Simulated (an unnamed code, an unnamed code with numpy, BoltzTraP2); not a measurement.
# Strain and the band edges of RbBr, part 2 of 2

What does a small strain do to the gap and valleys of RbBr? The cell was relaxed beforehand at this level; its volume lies 11.1 % under that of the starting entry.

unnamed code; DFT LDA, scalar-relativistic, plane waves, PAW.

So far. Step 6 (Strained cell: along z, +0.5 %): At this level the gap is 4.08 eV on the k-mesh of the self-consistent run, which can miss the band edges. Step 7 (Strained cell: along z, -0.5 %): The run ends at a pressure of 0.11 GPa.

### 8. Strained cell: shear along [111], +0.5 %

A shear along [111] gives the trigonal potential and C44.

The cell differs from the one that the last finished run ended in (c 3.948 → 3.968 Å, α 90.0 → 89.4°, β 90.0 → 89.4°, γ 90.0 → 89.4°).

The input, input.yaml:

```yaml
crystal:
  lattice:
    - [3.9675089043, 0.0198375445, 0.0198375445]
    - [0.0198375445, 3.9675089043, 0.0198375445]
    - [0.0198375445, 0.0198375445, 3.9675089043]
  atoms:
    - { symbol: Rb, position: [0.0, 0.0, 0.0] }
    - { symbol: Br, position: [0.5, 0.5, 0.5] }
kpoints:
  mp_grid: { grid: [6, 6, 6] }
hamiltonian:
  xc: lda
scf:
  occupations: { method: gaussian, width: 0.01 }
  n_extra_bands: 6
output:
  forces: true
  stress: true
  eigenvalues: true
  eigenstates:
    kpoints: [[0.0, 0.0, 0.0], [0.0, 0.5, 0.5], [0.5, 0.0, 0.5], [0.5, 0.5, 0.0]]
  write_potential: true
  volumetric_format: npy
```

Command:

```
dft run input.yaml --threads 2 --pin off --max-ram 5120MiB --backend cpu --events-out ev --progress --plain --runs-dir out
```

Numbers of over 12 decimals in the logs are rounded to 6 here.

What it wrote:

```text
[...]
Crystal: 2 atoms, lattice volume = 62.448 Å³
Basis set: ecut = 420 eV, 1219 PW (Γ)
Bands: 14, of which v1, the nominal top of the filled ones, is band 8 counted from 1 (7 counted from 0)
Symmetry: 12 space group operations
[...]
k-points: 32 of 216
[...]
k-point 0: bands = [... 4 lower, -5.3526, 3.3284, 3.3284, 3.3326, 7.5960, 8.6345, 8.6345, 13.5811, ... 2 higher]
  k-point 1: bands = [... 4 lower, -5.3369, 2.6827, 3.2879, 3.2997, 8.3509, 8.8643, 9.3866, 13.4521, ... 2 higher]
  k-point 2: bands = [... 4 lower, -5.2979, 1.7394, 3.2036, 3.2333, 9.5083, 9.8031, 10.9262, 13.0111, ... 2 higher]
  k-point 31: bands = [... 4 lower, -5.6835, 1.7758, 1.7848, 1.7848, 11.7706, 11.9293, 11.9293, 13.1653, ... 2 higher]
[key lines of the parts left out:]
SCF converged after 6 iterations
Free energy (F): -5868.126671 eV
Fermi energy:    5.540074 eV
P = ⅓ Tr σ = 0.0081 GPa (0.081 kbar)
```

Run time: 1 s. Hardware: 2 threads of Arm Neoverse V2, shared host; peak memory 0.29 GiB.

From the run's Fermi level; bands 1 to 8 are filled. Levels at the listed points:

| k1 | k2 | k3 | band 6 (eV) | band 7 (eV) | band 8 (eV) | band 9 (eV) | band 10 (eV) | band 11 (eV) |
| --- | --- | --- | --- | --- | --- | --- | --- | --- |
| 0 | 0 | 0 | -2.212 | -2.212 | -2.207 | 2.056 | 3.094 | 3.094 |
| 0 | 0.5 | 0.5 | -3.271 | -3.245 | -2.056 | 2.969 | 4.005 | 5.804 |
| 0.5 | 0 | 0.5 | -3.271 | -3.245 | -2.056 | 2.969 | 4.005 | 5.804 |
| 0.5 | 0.5 | 0 | -3.271 | -3.245 | -2.056 | 2.969 | 4.005 | 5.804 |

The run ends at a pressure of 0.01 GPa.

### 9. Strained cell: shear along [111], -0.5 %

The same strain reversed: the difference of the two runs gives the linear term.

The cell differs from the one that the last finished run ended in (α 89.4 → 90.6°, β 89.4 → 90.6°, γ 89.4 → 90.6°).

input.yaml, the sections that differ from step 8:

```yaml
crystal:
  lattice:
    - [3.9675089043, -0.0198375445, -0.0198375445]
    - [-0.0198375445, 3.9675089043, -0.0198375445]
    - [-0.0198375445, -0.0198375445, 3.9675089043]
  atoms:
    - { symbol: Rb, position: [0.0, 0.0, 0.0] }
    - { symbol: Br, position: [0.5, 0.5, 0.5] }
# kpoints, hamiltonian, scf, output: as in step 8
```

What it wrote:

```text
[...]
Crystal: 2 atoms, lattice volume = 62.448 Å³
Basis set: ecut = 420 eV, 1231 PW (Γ)
Bands: 14, of which v1, the nominal top of the filled ones, is band 8 counted from 1 (7 counted from 0)
Symmetry: 12 space group operations
[...]
k-points: 32 of 216
[...]
k-point 0: bands = [... 4 lower, -5.3558, 3.3284, 3.3305, 3.3305, 7.5959, 8.6345, 8.6345, 13.5501, ... 2 higher]
  k-point 1: bands = [... 4 lower, -5.3367, 2.6827, 3.2884, 3.2992, 8.3508, 8.8644, 9.3866, 13.4554, ... 2 higher]
  k-point 2: bands = [... 4 lower, -5.2981, 1.7394, 3.2036, 3.2333, 9.5083, 9.8030, 10.9263, 13.0099, ... 2 higher]
  k-point 31: bands = [... 4 lower, -5.6795, 1.7790, 1.7790, 1.7874, 11.8220, 11.8220, 11.9853, 13.2179, ... 2 higher]
[key lines of the parts left out:]
SCF converged after 6 iterations
Free energy (F): -5868.126603 eV
Fermi energy:    5.540062 eV
P = ⅓ Tr σ = 0.0087 GPa (0.087 kbar)
```

It took 1 s on 2 threads; peak memory 0.29 GiB; 1.9 s of CPU time.

From the run's Fermi level; bands 1 to 8 are filled. Levels at the listed points:

| k1 | k2 | k3 | band 6 (eV) | band 7 (eV) | band 8 (eV) | band 9 (eV) | band 10 (eV) | band 11 (eV) |
| --- | --- | --- | --- | --- | --- | --- | --- | --- |
| 0 | 0 | 0 | -2.212 | -2.21 | -2.21 | 2.056 | 3.095 | 3.095 |
| 0 | 0.5 | 0.5 | -3.272 | -3.244 | -2.056 | 2.969 | 4.005 | 5.802 |
| 0.5 | 0 | 0.5 | -3.272 | -3.244 | -2.056 | 2.969 | 4.005 | 5.802 |
| 0.5 | 0.5 | 0 | -3.272 | -3.244 | -2.056 | 2.969 | 4.005 | 5.802 |

The run ends at a pressure of 0.01 GPa.

### 10. Deformation potentials

Levels of different cells share no zero. Differences between bands need none; single edges are taken against the potential at the nuclei and a deep semicore band.

This step: DFT LDA, scalar-relativistic, plane waves, PAW (unnamed code with numpy post-processing).

This step gave:

```yaml
bulk_modulus: 22.6 GPa
conduction_volume_potential: -3.069 eV, from the deepest semicore band
valence_volume_potential: 1.107 eV, from the deepest semicore band
c11: 44.5 GPa
c12: 11.7 GPa
c44: 11.1 GPa
volume_deformation_potential_of_the_gap: -4.176 eV, dE_gap/dlnV
pressure_coefficient_of_the_gap: 184.5 meV/GPa
```

Central differences at +-0.005; hydro per unit volume strain; trig: xy = yz = xz; mean over a degenerate set; potential at the nuclei: smooth potential under a Gaussian of 0.2 Å, mean over atoms; neither reference gives absolute potentials. Deformation, by row:

| strain | band | point | kx (Å⁻¹) | ky (Å⁻¹) | kz (Å⁻¹) | dE/d(strain), from the electrostatic potential at the nuclei (eV) | the same from the deepest semicore band (eV) | lowest branch less the mean (eV) | highest branch less the mean (eV) |
| --- | --- | --- | --- | --- | --- | --- | --- | --- | --- |
| hydro | conduction | Γ | 0 | 0 | 0 | -3.792 | -3.069 | - | - |
| hydro | valence | M | 0 | -0.792 | -0.792 | 0.384 | 1.107 | - | - |
| zz | conduction | Γ | 0 | 0 | 0 | -3.793 | -3.067 | - | - |
| zz | valence | M | 0 | -0.792 | -0.792 | 2.07 | 2.796 | - | - |
| zz | valence | M | -0.792 | -0.792 | 0 | -2.996 | -2.27 | - | - |
| trig | conduction | Γ | 0 | 0 | 0 | 0.007 | 0.008 | - | - |
| trig | valence | M | 0 | -0.792 | -0.792 | -0.004 | -0.003 | - | - |

One per cent more volume, by uniform scaling, moves the gap of 4.11 eV by -42 meV.

### 11. What came out

```json
{"bulk modulus": "22.6 GPa", "conduction volume potential": "-3.069 eV, from the deepest semicore band", "valence volume potential": "1.107 eV, from the deepest semicore band", "C11": "44.5 GPa", "C12": "11.7 GPa", "C44": "11.1 GPa", "volume deformation potential of the gap": "-4.176 eV, dE_gap/dlnV", "pressure coefficient of the gap": "184.5 meV/GPa"}
```

**Reading.** The gap changes by -4.18 eV per unit of uniform volume strain, and by 184 meV per GPa of hydrostatic pressure. Uniform shrinking of the cell opens the gap. Differences between bands need no reference. Shifts of a single edge depend on the reference, and neither one used here is absolute. Spin–orbit coupling is left out, which can shift and split bands of the heavier elements.

[Launcher and loader lines and one remark on files are left out of these logs.]

[Logs are printed without paths, hosts, clocks, repeated set-up lines and the standing remarks that a program may print on its own settings, such as how far it seeks lower states.]

[Hosts, paths, dates, database ids (printed as entryN), source tags and the programs' standing remarks are cut or masked in the printed files.]
